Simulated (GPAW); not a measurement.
**Dielectric function and optical constants of BaZrO3**

Aim: the dielectric function of BaZrO3, and the optical constants that follow from it.

Program: GPAW 26.7.0. Level of theory: DFT, PBE, plane-wave PAW (GPAW data sets), scalar-relativistic, RPA, optical limit. Results are calculated unless marked as measured.

## (1) Starting point

The structure is cubic, space group Pm-3m (No. 221). The conventional cell has a = 4.191 Å, b = 4.191 Å, c = 4.191 Å, α = 90.00°, β = 90.00°, γ = 90.00°. Ba has 12 O at 2.96 Å nearest. Zr has 6 O at 2.10 Å nearest. Nearest to O lie 2 Zr at 2.10 Å and 4 Ba at 2.96 Å. Farther neighbours and most contacts between anions are not listed.

## (2) Ground state

The self-consistent density comes first; it also tells whether there is a gap, which decides the occupations and the need for a Drude term.

This step: DFT, PBE, plane-wave PAW (GPAW data sets), scalar-relativistic, ground state (GPAW 26.7.0).

gs.py reads:

```python
from ase import Atoms
from ase.dft.bandgap import bandgap
from gpaw import GPAW, PW, FermiDirac

atoms = Atoms(['Ba', 'Zr', 'O', 'O', 'O'],
              cell=[[4.191340000000, 0.000000000000, 0.000000000000],
                    [0.000000000000, 4.191340000000, 0.000000000000],
                    [0.000000000000, 0.000000000000, 4.191340000000]],
              scaled_positions=[[0.000000000000, 0.000000000000, 0.000000000000],
                                [0.500000000000, 0.500000000000, 0.500000000000],
                                [0.500000000000, 0.500000000000, 0.000000000000],
                                [0.500000000000, 0.000000000000, 0.500000000000],
                                [0.000000000000, 0.500000000000, 0.500000000000]],
              pbc=[True, True, True])
atoms.calc = GPAW(mode=PW(500), xc='PBE', kpts={'size': (5, 5, 5), 'gamma': True},
                  occupations=FermiDirac(0.05), maxiter=150, txt='gs.txt')
print('energy (eV)', atoms.get_potential_energy())
print('Fermi level (eV)', atoms.calc.get_fermi_level())
print('valence electrons', atoms.calc.get_number_of_electrons())
print('gap (eV)', bandgap(atoms.calc, output=None)[0])
print('direct gap (eV)', bandgap(atoms.calc, direct=True, output=None)[0])
atoms.calc.write('gs.gpw')
```

Started as:

```console
OMP_NUM_THREADS=1 python gs.py
```

Numbers of over 12 decimals in the logs are rounded to 6 here.

What it wrote:

```text
__  _  _
 | _ |_)|_||  |
 |__||  | ||/\| - 26.7.0

Versions:
  Python: 3.12.14
  ASE:    3.29.0
  Numpy:  2.5.5
  Scipy:  1.18.1
  Libxc:  7.0.0

Input parameters:
  mode=PW(ecut=500.0),
  kpts=MonkhorstPack(size=(5, 5, 5), gamma=True),
  maxiter=150,
  occupations=Occupations(name='fermi-dirac', width=0.05, fixmagmom=False),
  xc=XC(name='PBE')

Diagonalizing LCAO Hamiltonian
Converting LCAO to pw mode
    .---------.
   /|         |
  / |         |
 *  |         |
 | O|  Zr     |
 |  .---------.
 | /  OO     /
 |/         /
 Ba--------*

Atoms  # Å, Bohr magnetons
|   | symbol |        x |        y |        z |    initial magnetic moments |
| 0 |     Ba | 0.000000 | 0.000000 | 0.000000 | ( 0.0000,  0.0000,  0.0000) |
| 1 |     Zr | 2.095670 | 2.095670 | 2.095670 | ( 0.0000,  0.0000,  0.0000) |
| 2 |      O | 2.095670 | 2.095670 | 0.000000 | ( 0.0000,  0.0000,  0.0000) |
| 3 |      O | 2.095670 | 0.000000 | 2.095670 | ( 0.0000,  0.0000,  0.0000) |
| 4 |      O | 0.000000 | 2.095670 | 2.095670 | ( 0.0000,  0.0000,  0.0000) |

Unit cell  # Å
| periodic |        x |        y |        z |  lengths |    angles |
|      yes | 4.191340 | 0.000000 | 0.000000 | 4.191340 | 90.000000 |
|      yes | 0.000000 | 4.191340 | 0.000000 | 4.191340 | 90.000000 |
|      yes | 0.000000 | 0.000000 | 4.191340 | 4.191340 | 90.000000 |

Number of symmetries: 48
Symmetry operations  # r_c * U_cc + t_c -> r_c
|    | kind |            matrix            |
|  0 |  E   |  1, 0, 0,  0, 1, 0,  0, 0, 1 |
|  1 |  σ   |  1, 0, 0,  0, 1, 0,  0, 0,-1 |
|  2 |  σ   |  1, 0, 0,  0, 0, 1,  0, 1, 0 |
|  3 |  C4  |  1, 0, 0,  0, 0, 1,  0,-1, 0 |
|  4 |  C4  |  1, 0, 0,  0, 0,-1,  0, 1, 0 |
|  5 |  σ   |  1, 0, 0,  0, 0,-1,  0,-1, 0 |
|  6 |  σ   |  1, 0, 0,  0,-1, 0,  0, 0, 1 |
|  7 |  C2  |  1, 0, 0,  0,-1, 0,  0, 0,-1 |
|  8 |  σ   |  0, 1, 0,  1, 0, 0,  0, 0, 1 |
|  9 |  C2  |  0, 1, 0,  1, 0, 0,  0, 0,-1 |
| 10 |  C3  |  0, 1, 0,  0, 0, 1,  1, 0, 0 |
| 11 |  S6  |  0, 1, 0,  0, 0, 1, -1, 0, 0 |
| 12 |  S6  |  0, 1, 0,  0, 0,-1,  1, 0, 0 |
| 13 |  C3  |  0, 1, 0,  0, 0,-1, -1, 0, 0 |
| 14 |  C4  |  0, 1, 0, -1, 0, 0,  0, 0, 1 |
| 15 |  S4  |  0, 1, 0, -1, 0, 0,  0, 0,-1 |
| 16 |  C3  |  0, 0, 1,  1, 0, 0,  0, 1, 0 |
| 17 |  S6  |  0, 0, 1,  1, 0, 0,  0,-1, 0 |
| 18 |  σ   |  0, 0, 1,  0, 1, 0,  1, 0, 0 |
| 19 |  C4  |  0, 0, 1,  0, 1, 0, -1, 0, 0 |
| 20 |  C2  |  0, 0, 1,  0,-1, 0,  1, 0, 0 |
| 21 |  S4  |  0, 0, 1,  0,-1, 0, -1, 0, 0 |
| 22 |  S6  |  0, 0, 1, -1, 0, 0,  0, 1, 0 |
| 23 |  C3  |  0, 0, 1, -1, 0, 0,  0,-1, 0 |
| 24 |  S6  |  0, 0,-1,  1, 0, 0,  0, 1, 0 |
| 25 |  C3  |  0, 0,-1,  1, 0, 0,  0,-1, 0 |
| 26 |  C4  |  0, 0,-1,  0, 1, 0,  1, 0, 0 |
| 27 |  σ   |  0, 0,-1,  0, 1, 0, -1, 0, 0 |
| 28 |  S4  |  0, 0,-1,  0,-1, 0,  1, 0, 0 |
| 29 |  C2  |  0, 0,-1,  0,-1, 0, -1, 0, 0 |
| 30 |  C3  |  0, 0,-1, -1, 0, 0,  0, 1, 0 |
| 31 |  S6  |  0, 0,-1, -1, 0, 0,  0,-1, 0 |
| 32 |  C4  |  0,-1, 0,  1, 0, 0,  0, 0, 1 |
| 33 |  S4  |  0,-1, 0,  1, 0, 0,  0, 0,-1 |
| 34 |  S6  |  0,-1, 0,  0, 0, 1,  1, 0, 0 |
| 35 |  C3  |  0,-1, 0,  0, 0, 1, -1, 0, 0 |
| 36 |  C3  |  0,-1, 0,  0, 0,-1,  1, 0, 0 |
| 37 |  S6  |  0,-1, 0,  0, 0,-1, -1, 0, 0 |
| 38 |  σ   |  0,-1, 0, -1, 0, 0,  0, 0, 1 |
| 39 |  C2  |  0,-1, 0, -1, 0, 0,  0, 0,-1 |
| 40 |  σ   | -1, 0, 0,  0, 1, 0,  0, 0, 1 |
| 41 |  C2  | -1, 0, 0,  0, 1, 0,  0, 0,-1 |
| 42 |  C2  | -1, 0, 0,  0, 0, 1,  0, 1, 0 |
| 43 |  S4  | -1, 0, 0,  0, 0, 1,  0,-1, 0 |
| 44 |  S4  | -1, 0, 0,  0, 0,-1,  0, 1, 0 |
| 45 |  C2  | -1, 0, 0,  0, 0,-1,  0,-1, 0 |
| 46 |  C2  | -1, 0, 0,  0,-1, 0,  0, 0, 1 |
| 47 |  i   | -1, 0, 0,  0,-1, 0,  0, 0,-1 |

BZ-sampling:
  Number of BZ points: 125
  Number of IBZ points: 10

  Monkhorst-Pack size: [5, 5, 5]
  Monkhorst-Pack shift: [0, 0, 0]

K-points  # in reciprocal-cell coordinates
|   |                                coordinates |     weight |
| 0 | (  0.00000000,   0.00000000,   0.00000000) | 0.00800000 |
| 1 | (  0.20000000,   0.00000000,   0.00000000) | 0.04800000 |
| 2 | (  0.20000000,   0.20000000,   0.00000000) | 0.09600000 |
| 3 | (  0.20000000,   0.20000000,   0.20000000) | 0.06400000 |
| 4 | (  0.40000000,   0.00000000,   0.00000000) | 0.04800000 |
| 5 | (  0.40000000,   0.20000000,   0.00000000) | 0.19200000 |
| 6 | (  0.40000000,   0.20000000,   0.20000000) | 0.19200000 |
| 7 | (  0.40000000,   0.40000000,   0.00000000) | 0.09600000 |
| 8 | (  0.40000000,   0.40000000,   0.20000000) | 0.19200000 |
| 9 | (  0.40000000,   0.40000000,   0.40000000) | 0.06400000 |

Plane wave coefficients: 1887
Cutoff: 500.0 eV

Spin-components: 1 (collinear spins)
Bands:           28
Projectors:      27
Spin-degeneracy: 2
Datatype:        complex128

Parallelization:
  kpt:    1
  domain: 1
  band:   1

Density:
  Valence electrons: 40.0
  Components: 1
  Grid points: [24 24 24]
  Charge: 0.0  # |e|

Potential:
  Grid points: [24 24 24]

species:
  Ba:
    name:    Barium
    id:
    Z:       56.0
    valence: 10
    core:    46
    charge:  0.0  # [|e|]
    compensation charges:
      type: gauss
      rc: 0.37  # [Å]
      lmax: 2
    cutoffs:
      filter: 2.06  # [Å]
      core: 2.33  # [Å]
    projectors
    | kind |    occ | energy [eV] | rcut [Å] |
    |   5s |  2.000 |     -33.644 |    1.164 |
    |   6s |  2.000 |      -3.229 |    1.164 |
    |   5p |  6.000 |     -18.744 |    1.164 |
    |    p |        |       0.000 |    1.164 |
    |    d |        |       0.000 |    1.164 |
    |    d |        |      27.211 |    1.164 |

    Using partial waves for Ba as LCAO basis

  Zr:
    name:    Zirconium
    id:
    Z:       40.0
    valence: 12
    core:    28
    charge:  0.0  # [|e|]
    compensation charges:
      type: gauss
      rc: 0.40  # [Å]
      lmax: 2
    cutoffs:
      filter: 2.39  # [Å]
      core: 1.59  # [Å]
    projectors
    | kind |    occ | energy [eV] | rcut [Å] |
    |   4s |  2.000 |     -54.478 |    1.323 |
    |   5s |  2.000 |      -4.438 |    1.323 |
    |   4p |  6.000 |     -32.467 |    1.334 |
    |   5p |  0.000 |      -1.470 |    1.334 |
    |   4d |  2.000 |      -3.600 |    1.244 |
    |    d |        |      23.611 |    1.244 |

    Using partial waves for Zr as LCAO basis

  O:
    name:    Oxygen
    id:
    Z:       8.0
    valence: 6
    core:    2
    charge:  0.0  # [|e|]
    compensation charges:
      type: gauss
      rc: 0.21  # [Å]
      lmax: 2
    cutoffs:
      filter: 1.17  # [Å]
      core: 0.83  # [Å]
    projectors
    | kind |    occ | energy [eV] | rcut [Å] |
    |   2s |  2.000 |     -23.961 |    0.688 |
    |   2p |  4.000 |      -9.029 |    0.598 |
    |    s |        |       3.251 |    0.688 |
    |    p |        |      18.182 |    0.598 |
    |    d |        |       0.000 |    0.619 |

    Using partial waves for O as LCAO basis

Reference energy: -325293.970650  # eV

eigensolver:
  PPCG
  Converge bands: occupied
  niter=2

density mixing:
  MSR1-Mixer
  Pratt-step length: 0.05
  Maximum mixing coefficient: 0.75
  Old densities: 10
  SVD Regularization: 0.005
  Good broyden scale: 1.0
  Trust region scale: 1.0
  Backstep threshold: 4.0
  History deletion threshold: 6.0
  Fourier metric: weight=20.0, sigma=0.015

occupation numbers:
  Fermi-Dirac:
    width: 0.0500  # eV

poisson solver:
  ecut: 4000.0  # eV

xc functional:
  name: PBE with 2 nearest neighbor stencil

convergence criteria:
- Maximum [total energy] change in last 3 cyles: 0.0005 eV / valence electron
- Maximum integral of absolute [dens]ity change: 0.0001 electrons / valence electron
- Maximum integral of absolute [eigenst]ate change: 4e-08 eV^2 / valence electron
maximum number of iterations: 150

SCF iterations
|iter     |      energy | eigst |  dens |
|iter:   1||  -44.427827 | +0.10 |       |
|iter:   2||  -43.138445 | -1.39 | -0.88 |
|iter:   3||  -40.081797 | -0.32 | -0.94 |
|iter:   4||  -40.069622 | -1.97 | -1.50 |
|iter:   5||  -40.078224c| -2.81 | -1.72 |
|iter:   6||  -40.079228c| -4.20 | -2.56 |
|iter:   7||  -40.079353c| -5.27 | -3.07 |
|iter:   8||  -40.079362c| -6.30 | -3.67 |
|iter:   9||  -40.079362c| -7.79c| -4.63c|

Converged in 9 steps
SCF loop duration: 10.499 s (1.167 s/step)
Energy contributions relative to reference atoms: (reference = -325293.970650)

Energy contributions:
  Kinetic:          36.648739
  Coulomb:         -37.796806
  Zero:              0.187636
  External:          0.000000
  Xc:              -39.118931
  Entropy:          -0.000000
  Spinorbit:         0.000000
  ----------------------------
  Free energy:     -40.079362
  Extrapolated:    -40.079362

dipole moment: (-37.144108, -37.144108, -37.144108)  # |e|*Ang

Fermi level: 8.201
Eigenvalues  # (at kpt = [0.000, 0.000, 0.000])
| band index |      eig [eV] | occ [0-2] |
|          0 |       -39.807 |     2.000 |
|        ... |               |           |
|         12 |         5.779 |     2.000 |
|         13 |         5.779 |     2.000 |
|         14 |         6.234 |     2.000 |
|         15 |         6.234 |     2.000 |
|         16 |         6.234 |     2.000 |
|         17 |         7.019 |     2.000 |
|         18 |         7.019 |     2.000 |
|         19 |         7.019 |     2.000 |
|         20 |        10.423 |     0.000 |
|         21 |        10.423 |     0.000 |
|         22 |        10.423 |     0.000 |
|         23 |        11.907 |     0.000 |
|         24 |        11.907 |     0.000 |
|         25 |        13.143 |     0.000 |
|         26 |        14.652 |     0.000 |
|         27 |        14.652 |     0.000 |

Gap: 3.306 eV
Transition (v -> c):
  (s=0, k=9, n=19, [0.40, 0.40, 0.40]) -> (s=0, k=0, n=20, [0.00, 0.00, 0.00])
Direct/indirect transitions are different
Direct gap: 3.404 eV
Transition at: (s=0, k=0, n=19, [0.00, 0.00, 0.00])

--- standard output ---
energy (eV) -40.079362
Fermi level (eV) 8.201034
valence electrons 40.0
gap (eV) 3.306221
direct gap (eV) 3.404488
```

The job ended after 13 s (1 thread of Arm Neoverse V1, shared host; peak memory 0.16 GiB).

Numbers from this step:

```
energy                 : -40.08 eV
Fermi energy           : 8.201 eV
gap on the k-mesh      : 3.306 eV
direct gap on the mesh : 3.404 eV
electrons              : 40
```

There is a gap, 3.31 eV on this mesh (points off the mesh can give less), so no carriers' term is needed.

## (3) Bands for the response

The response needs many more empty bands than the density does.

This step: DFT, PBE, plane-wave PAW (GPAW data sets), scalar-relativistic, bands at fixed density (GPAW 26.7.0).

nscf.py reads:

```python
from ase.dft.bandgap import bandgap
from gpaw import GPAW, FermiDirac

calc = GPAW('gs.gpw').fixed_density(kpts={'size': (7, 7, 7), 'gamma': True}, nbands=61, convergence={'bands': 55},
                                    occupations=FermiDirac(0.001), txt='nscf.txt')
print('gap (eV)', bandgap(calc, output=None)[0])
print('direct gap (eV)', bandgap(calc, direct=True, output=None)[0])
print('top band over the Fermi level (eV)', min(calc.get_eigenvalues(kpt=k)[54] for k in range(len(calc.get_ibz_k_points()))) - calc.get_fermi_level())
calc.write('full.gpw', mode='all')
```

Started as:

```console
OMP_NUM_THREADS=1 python nscf.py
```

What it wrote:

```text
Diagonalizing LCAO Hamiltonian
Converting LCAO to pw mode
convergence criteria:
- Maximum integral of absolute [eigenst]ate change: 4e-08 eV^2 / valence electron
maximum number of iterations: 150

SCF iterations
|iter     |      energy | eigst |  dens |
|iter:   1||             | +3.31 |       |
|iter:   2||             | +2.16 |       |
|iter:   3||             | +1.05 |       |
|iter:   4||             | -0.12 |       |
|iter:   5||             | -0.95 |       |
|iter:   6||             | -1.94 |       |
|iter:   7||             | -2.72 |       |
|iter:   8||             | -3.63 |       |
|iter:   9||             | -4.32 |       |
|iter:  10||             | -5.17 |       |
|iter:  11||             | -5.85 |       |
|iter:  12||             | -6.64 |       |
|iter:  13||             | -7.17 |       |
|iter:  14||             | -7.57c|       |
SCF steps: 14
  __  _  _
 | _ |_)|_||  |
 |__||  | ||/\| - 26.7.0

Versions:
  Python: 3.12.14
  ASE:    3.29.0
  Numpy:  2.5.5
  Scipy:  1.18.1
  Libxc:  7.0.0

Input parameters:
  mode=PW(ecut=500.0),
  convergence={'bands': 55},
  gpts=array([24, 24, 24]),
  kpts=MonkhorstPack(size=(7, 7, 7), gamma=True),
  maxiter=150,
  nbands=61,
  occupations=Occupations(name='fermi-dirac', width=0.001, fixmagmom=False),
  parallel={},
  xc=XC(name='PBE')

--- standard output ---
gap (eV) 3.258704
direct gap (eV) 3.404488
top band over the Fermi level (eV) 27.698337
```

Run time: 61 s. Hardware: 1 thread; peak memory 0.21 GiB.

This step gave:

- gap on the k-mesh: 3.259 eV

(Continued in part 2 of 2.)

[Machine, clock and banner lines and Python warnings are left out of the logs.]

[Logs are printed without paths, hosts, clocks, repeated set-up lines and the standing remarks that a program may print on its own settings, such as how far it seeks lower states.]

[Hosts, paths, dates, database ids (printed as entryN), source tags and the programs' standing remarks are cut or masked in the printed files.]
